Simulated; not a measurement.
**Computing U for Gd and Ni in GdNi**

Wanted: U for Gd and Ni in GdNi without fitting to experiment.

Calculated with an electronic-structure code; functionals named at each step; plane waves, collinear spin, no spin–orbit coupling.

## Step 1: Starting point

It takes space group Cmcm (No. 63, orthorhombic). Conventional cell: a = 3.778 Å, b = 10.365 Å, c = 4.221 Å, α = 90.00°, β = 90.00°, γ = 90.00°. Nearest to Gd lie 7 Ni at 2.90 to 2.99 Å. Ni has 2 Ni at 2.58 Å and 7 Gd at 2.90 to 2.99 Å nearest. Farther neighbours are not listed.

As a file:

```cif
data_structure
_symmetry_space_group_name_H-M 'Cmcm'
_symmetry_Int_Tables_number 63
_cell_length_a 3.7780
_cell_length_b 10.3650
_cell_length_c 4.2210
_cell_angle_alpha 90.000
_cell_angle_beta 90.000
_cell_angle_gamma 90.000
_cell_volume 165.29
loop_
_atom_site_label
_atom_site_type_symbol
_atom_site_symmetry_multiplicity
_atom_site_Wyckoff_symbol
_atom_site_fract_x
_atom_site_fract_y
_atom_site_fract_z
_atom_site_occupancy
Gd1 Gd 4 c 0.50000 0.64000 0.25000 1
Ni1 Ni 4 c 0.50000 0.92800 0.25000 1
```

## Step 2: The reference order

The response depends on the magnetic state, so a state is chosen first, with a typed U.

3 starts were run under PBE with U = 6.12 eV on Gd f; the lowest per atom is taken, and its run is shown. Energies are taken at zero occupation width.

Contents of input.yaml:

```yaml
crystal:
  lattice:
    - [1.889, -5.1825, 0.0]
    - [1.889, 5.1825, 0.0]
    - [0.0, 0.0, 4.221]
  atoms:
    - { symbol: Gd, position: [0.86, 0.14, 0.25], spin: 7.0 }
    - { symbol: Gd, position: [0.14, 0.86, 0.75], spin: 7.0 }
    - { symbol: Ni, position: [0.572, 0.428, 0.25], spin: 1.0 }
    - { symbol: Ni, position: [0.428, 0.572, 0.75], spin: 1.0 }
magnetization:
  spin_polarized: true
kpoints:
  mp_grid: { grid: [11, 11, 9] }
hamiltonian:
  xc: pbe
  hubbard: { sites: [{ species: Gd, l: f, u_eff: 6.12 }] }
scf:
  occupations: { method: fermi_dirac, width: 0.1 }
output:
  eigenvalues: true
```

Run with:

```
dft run input.yaml --threads 2 --pin off --max-ram 5120MiB --backend cpu --events-out ev --progress --plain --runs-dir out
```

Numbers of over 12 decimals in the logs are rounded to 6 here.

What it wrote:

```text
Gd: projections on atomic orbitals take those of the free atom [Kr 4d10] 4f7 5s2 5p6 5d1 6s2, of charge +0.00 (hamiltonian.pseudopotentials.projection_atoms); the dataset's partial waves leave at most 2.5e-4 of an orbital's norm unspanned inside its sphere
Ni: projections on atomic orbitals take those of the free atom [Ne] 3s2 3p6 3d8 4s2, of charge +0.00 (hamiltonian.pseudopotentials.projection_atoms); the dataset's partial waves leave at most 1.6e-6 of an orbital's norm unspanned inside its sphere
Engine: dft, aarch64-unknown-linux-gnu
Pseudopotentials: kind: paw
Pseudopotential: Gd, paw, valence charge 18, recommended cutoff 420 eV (normal), Gd.paw
Pseudopotential: Ni, paw, valence charge 18, recommended cutoff 420 eV (normal), Ni.paw
Functional definition: PBE
  parameter kappa = 0.804
  parameter beta = 0.066725
  exchange = pbe_x(kappa = kappa, mu = beta*pi^2/3)
  correlation = pbe_c(beta = beta)
Crystal: 4 atoms, lattice volume = 82.645 Å³
Basis set: ecut = 420 eV, 1637 PW (Γ)
Bands: 53, of which v1, the nominal top of the filled ones, is band 36 counted from 1 (35 counted from 0)
Symmetry: 8 space group operations
Space group: Cmcm (ITA 63), of the structure as read, at distance tolerance 4.4e-5 Å
Magnetic group: BNS 63.457 (UNI 555), of the structure as read, at distance tolerance 4.4e-5 Å
k-points: 180 of 1089
Non-local potential: Gd, projectors of the file, l = 0: 3, l = 1: 2, l = 2: 2, l = 3: 3
Non-local potential: Ni, projectors of the file, l = 0: 3, l = 1: 2, l = 2: 3, l = 3: 1
[...]
Magnetization: 14.6636 μB (43.3318 up, 28.6682 down)
Absolute magnetization: 15.2037 μB (∫|ρ↑−ρ↓|, with the PAW one-centre terms)
Spin contamination: 0.0887 ħ² per cell (⟨S²⟩ above its minimum at these occupations)
Per-site moments (μB) at R_I (Å): [(7.127470, 1.195311), (7.127470, 1.195311), (-0.120471, 1.066290), (-0.120471, 1.066290)]
Free energy (F): -30345.237546 eV
Harris-Foulkes:  -30345.237546 eV  (|F-HF|=1.40e-9)
Internal energy: -30345.137228 eV  (E = F + TS)
E sigma→0 (E₀):  -30345.187387 eV
Entropy (-TS):   -0.100318 eV (-25.079 meV/atom)
Fermi energy:    14.648536 eV
--- Per-component energies (eV) ---
  E_band       = -707.825374
  E_kinetic    = 1380.248912
  E_local      = -12510.250157  (includes V_loc(G=0)·N_el)
  E_nonlocal   = 1846.087971
  E_hartree    = 5305.741372
  E_xc         = -638.272316
  E_vxc        = -727.137402  (∫ρ·V_xc dr)
  E_hubbard    = 0.149276  (on-site DFT+U / exact-exchange correction)
  E_vhub       = -42.648043  (the Hubbard potential's part of the band-sum identity)
  E_paw        = -16160.588642  (= ΣΔE_a)
  E_vpaw       = -1265.612554  (= ΣTr[D̂ρ^β])
  E_aug_tail   = 0.001011  (compensation charges beyond the density's cutoff)
  E_ewald      = -9568.254655
  E_smearing   = -0.100318  (= −TS)
  E_closure    = 0.000000  (closes the sum)
  Σ components = -30345.237546   (vs F -30345.237546, Δ=0.00e0)
--- Band table (eV; the first three rows and the last of 360) ---
  k-point 0 ↑: bands = [... 32 lower, 11.7632, 12.0916, 12.1924, 12.4772, 12.9404, 13.2649, 13.3678, 13.3938, ... 13 higher]
  k-point 1 ↑: bands = [... 32 lower, 11.7166, 12.1505, 12.3631, 12.5034, 12.8835, 13.2145, 13.3704, 13.3742, ... 13 higher]
  k-point 2 ↑: bands = [... 32 lower, 11.7033, 12.3002, 12.5819, 12.6994, 12.8152, 12.8717, 13.3249, 13.5524, ... 13 higher]
  k-point 179 ↓: bands = [... 32 lower, 17.1076, 17.1498, 17.8895, 17.9547, 18.0035, 18.0217, 18.0717, 18.0809, ... 13 higher]
Occupation matrices written to <dir>
[key lines of the parts left out:]
SCF converged after 19 iterations (8 of them in the search for the orbital order of the open f shells)
```

Run time: 2.5 min. Hardware: 2 threads of Arm Neoverse V1, shared host; peak memory 1.5 GiB.

In the SCF lines HF is the Harris–Foulkes energy and dr2 the Hartree energy of the density residual, in eV; the loop may stop once dr2 is under the threshold and the program's other checks hold. Hψ counts applications of the Hamiltonian.

```tsv
start	atoms	final state	energy (meV an atom)
parallel ++++	4	ferromagnetic	0.0
compensated +−−+	4	antiferromagnetic	8.5
compensated +−+−	4	antiferromagnetic	8.5
```

Spin moment in the sphere by atom:

```tsv
atom	spin moment in the sphere (μB)
Gd1	7.13
Gd2	7.13
Ni3	-0.12
Ni4	-0.12
```

Spin density of the compensated +−−+ start:

Spin density in the bc plane of the conventional cell at fractional x = 0.000, with atoms of Gd and Ni within 0.2 Å of it.

Ten even steps from '0' (-13 e/Å³) to '9' (11 e/Å³), each cell a mean:
```
55555555555555555555555554555
55555555555555555555555432455
55555555555555555555555400355
55555555555555555555555422455
55555555555555555555555544555
55555555555555555555555555555
55566555555555555555555555555
55589755555555555555555555555
55589755555555555555555555555
55566555555555555555555555555
55555555555555555555555555555
```
Columns run along b (10.4 Å), rows up along c (4.2 Å), edges of the conventional cell, whose origin can differ from the input's. Atoms in or near the plane, at fractional coordinates: Gd at (0.14, 0.25), Gd at (0.86, 0.75), Ni at (0.43, 0.25), Ni at (0.57, 0.75).

## Step 3: PBE, one cell

The cheapest recipe shifts the site in the one cell.

Contents of input.yaml:

```yaml
crystal:
  lattice:
    - [1.889, -5.1825, 0.0]
    - [1.889, 5.1825, 0.0]
    - [0.0, 0.0, 4.221]
  atoms:
    - { symbol: Gd, position: [0.86, 0.14, 0.25], spin: 7.8 }
    - { symbol: Gd, position: [0.14, 0.86, 0.75], spin: 7.8 }
    - { symbol: Ni, position: [0.572, 0.428, 0.25] }
    - { symbol: Ni, position: [0.428, 0.572, 0.75] }
magnetization:
  spin_polarized: true
kpoints:
  mp_grid: { grid: [8, 8, 7] }
hamiltonian:
  xc: pbe
  hubbard:
    sites:
      - { species: Gd, l: f, u_eff: linear-response }
      - { species: Ni, l: d, u_eff: linear-response }
scf:
  occupations: { method: fermi_dirac, width: 0.1 }
output:
  eigenvalues: true
```

What it wrote:

```text
[...]
davidson cushion auto → off  (block headroom 9 ≥ Hubbard manifold empty extent 9; pin scf.eigensolver.cushion to override)
LR-U cycle 1: input U_eff = [0.000, 0.000, 0.000, 0.000] eV
Crystal: 4 atoms, lattice volume = 82.645 Å³
Basis set: ecut = 420 eV, 1637 PW (Γ)
Bands: 53, of which v1, the nominal top of the filled ones, is band 36 counted from 1 (35 counted from 0)
Symmetry: 8 space group operations
[...]
k-points: 84 of 448
[...]
Starting moments: Σ|m| = 15.6 μB on 2 of 4 sites
[...]
iter 1 solved again at ethr=4.89e-2 eV; its pass at ethr=1.00e-1 eV (dr2=3.52e1 eV) is discarded
[...]
SCF iter   7: F=—  HF=-30345.232473 eV  |F-HF|=—  |Δ(HF+E_count)|=   1.21e-1  Δρ=1.11e-2 (↑9.67e-3 ↓1.11e-2)  dr2=1.78e-1  dr2_m=4.05e-2  M=14.454 μB ∫|m|=14.631 μB  β_m=1.00  ethr=1.93e-4  ⟨swp⟩=4.2  Hψ=38502  notcnv=0  defer=33
eigensolver tolerance schedule calibrated: the retry pair's looser diagonalisation under-reported the residual by θ = 0.22 (0.20/decade); ethr = c·dr2/N_el runs at the constant in force after the calibration composes with the one it found (an armed cap, an earlier calibration), c = 2.6e-2
SCF iter   8: F=—  HF=-30345.368627 eV  |F-HF|=—  |Δ(HF+E_count)|=   1.36e-1  Δρ=3.31e-3 (↑3.17e-3 ↓3.31e-3)  dr2=1.71e-2  dr2_m=1.87e-3  M=14.392 μB ∫|m|=14.552 μB  β_m=0.30  ethr=6.34e-5  ⟨swp⟩=3.8  Hψ=20764  notcnv=0  defer=18
[...]
SCF iter  12: F=—  HF=-30345.571409 eV  |F-HF|=—  |Δ(HF+E_count)|=   1.30e-2  Δρ=6.73e-4 (↑6.73e-4 ↓4.77e-4)  dr2=1.08e-3  dr2_m=2.14e-5  M=14.427 μB ∫|m|=14.603 μB  β_m=0.30  ethr=6.07e-6  ⟨swp⟩=3.1  Hψ=18056  notcnv=0  defer=6
[...]
spin-set hold released at iteration 12 (site moments contracting): the magnetisation degrees of freedom join the quasi-Newton model from the next iteration; the mixer history was flushed
SCF iter  13: F=—  HF=-30345.577973 eV  |F-HF|=—  |Δ(HF+E_count)|=   6.56e-3  Δρ=6.26e-4 (↑6.26e-4 ↓4.11e-4)  dr2=5.47e-4  dr2_m=2.84e-5  M=14.425 μB ∫|m|=14.602 μB  β_m=0.65  ethr=3.84e-7  ⟨swp⟩=4.3  Hψ=22926  notcnv=0  defer=2
[...]
SCF iter  26: F=-30345.584478 eV  HF=-30345.584478 eV  |F-HF|=1.46e-11  |Δ(HF+E_count)|=  7.28e-12  Δρ=1.08e-8 (↑6.38e-9 ↓1.08e-8)  dr2=1.31e-13  dr2_m=3.21e-14  M=14.424 μB ∫|m|=14.601 μB  ethr=1.94e-12 (applied; sched 1.00e-12)  ⟨swp⟩=2.0  Hψ=15799  notcnv=0
SCF 1 converged in 26 iterations: F = -30345.584478 eV  dr2 = 1.31e-13
[...]
Symmetry: 4 space group operations
k-points: 84 of 448 (time reversal used)
[...]
SCF 2 converged in 13 iterations: F = -30345.495591 eV  dr2 = 3.24e-12
[...]
SCF 3 converged in 16 iterations: F = -30345.673379 eV  dr2 = 2.31e-12
[...]
eigensolver tolerance schedule: the retry pair's looser diagonalisation over-reported the residual by 0.72 of it (diagonalisation noise at 0.73 of the residual, at the tolerance the schedule requests for it); recorded, not acted on — ethr = c·dr2/N_el stays at c = 1.0e-1
[...]
SCF 4 converged in 14 iterations: F = -30345.473512 eV  dr2 = 1.19e-12
LR-U cycle 1: largest |computed − input| of the U and V asked for = 7.8615 eV
LR-U result after 1 cycle(s), on one cell, whose images are shifted too, at d_alpha = 0.0125 eV:
  orbit [0, 1]: n₀ = 7.1115, χ₀ = -0.1542 eV⁻¹, χ = -0.0892 eV⁻¹, U = 4.655 eV (written back: yes)
[...]
Signs of the perturbation — the screened responses to the two lie 0.50 % off their mean on orbit [0, 1]; on orbit [2, 3], the minus sign is not solved: the plus sign's trace and free energy read its response alike
[...]
SCF 5 converged in 18 iterations: F = -30338.427154 eV  dr2 = 2.28e-9
[...]
SCF converged after 18 iterations
Magnetization: 14.7700 μB (43.3850 up, 28.6150 down)
Absolute magnetization: 15.0967 μB (∫|ρ↑−ρ↓|, with the PAW one-centre terms)
[...]
Per-site moments (μB) at R_I (Å): [(7.126597, 1.195311), (7.126597, 1.195311), (-0.068068, 1.066290), (-0.068068, 1.066290)]
Free energy (F): -30338.427154 eV
[...]
Internal energy: -30338.334825 eV  (E = F + TS)
E sigma→0 (E₀):  -30338.380990 eV
Entropy (-TS):   -0.092329 eV (-23.082 meV/atom)
Fermi energy:    14.440115 eV
[...]
--- Band table (eV; the first three rows and the last of 168) ---
  k-point 0 ↑: bands = [... 32 lower, 11.0651, 11.0748, 11.1658, 11.3196, 11.6394, 12.0251, 12.0452, 12.1012, ... 13 higher]
  k-point 1 ↑: bands = [... 32 lower, 11.0136, 11.1459, 11.2094, 11.5483, 11.5566, 11.9843, 12.0260, 12.1560, ... 13 higher]
  k-point 2 ↑: bands = [... 32 lower, 11.0948, 11.3227, 11.3377, 11.4683, 11.6500, 11.7702, 12.0011, 12.3110, ... 13 higher]
  k-point 83 ↓: bands = [... 32 lower, 16.6787, 16.6815, 16.8210, 16.8651, 16.9046, 16.9226, 16.9266, 16.9305, ... 13 higher]
Occupation matrices written to <dir>
```

Run time: 6 min. Hardware: 2 threads; peak memory 1.2 GiB; 12 min of CPU time.

Bare and screened response, and U:

```tsv
site	electrons	χ₀ (1/eV)	χ (1/eV)	U (eV)
Gd1 and 1 alike	7.112	-0.1542	-0.08921	4.65
Ni3 and 1 alike	8.878	-0.5914	-0.1045	7.86
```

For Gd1 the on-site elements alone give 1/χ₀ − 1/χ = 4.72 eV, the inverses of the full matrices 4.45 eV, and the program reports 4.65 eV, after an interpolation towards a dense mesh that it makes on unshifted meshes and on single cells of several shells. The state, moments and gap printed next belong to the closing SCF at this U.

Numbers from this step:

- net moment: 14.77 μB
- final state: ferromagnetic
- largest moment: 7.127 μB

U on Gd is 4.65 eV. All images of the site are shifted together here, so the value is not converged.

(Continued in part 2 of 2.)

[Logs and program files are shortened in this print: banners, set-up blocks, solver, clock and traceback lines can be left out without a mark of their own.]

[Logs are printed without paths, hosts, clocks, repeated set-up lines and the standing remarks that a program may print on its own settings, such as how far it seeks lower states.]

[Hosts, paths, dates, database ids (printed as entryN), source tags and the programs' standing remarks are cut or masked in the printed files.]

[Where a cell is said to come from a database of computed structures, the database is the Materials Project.]
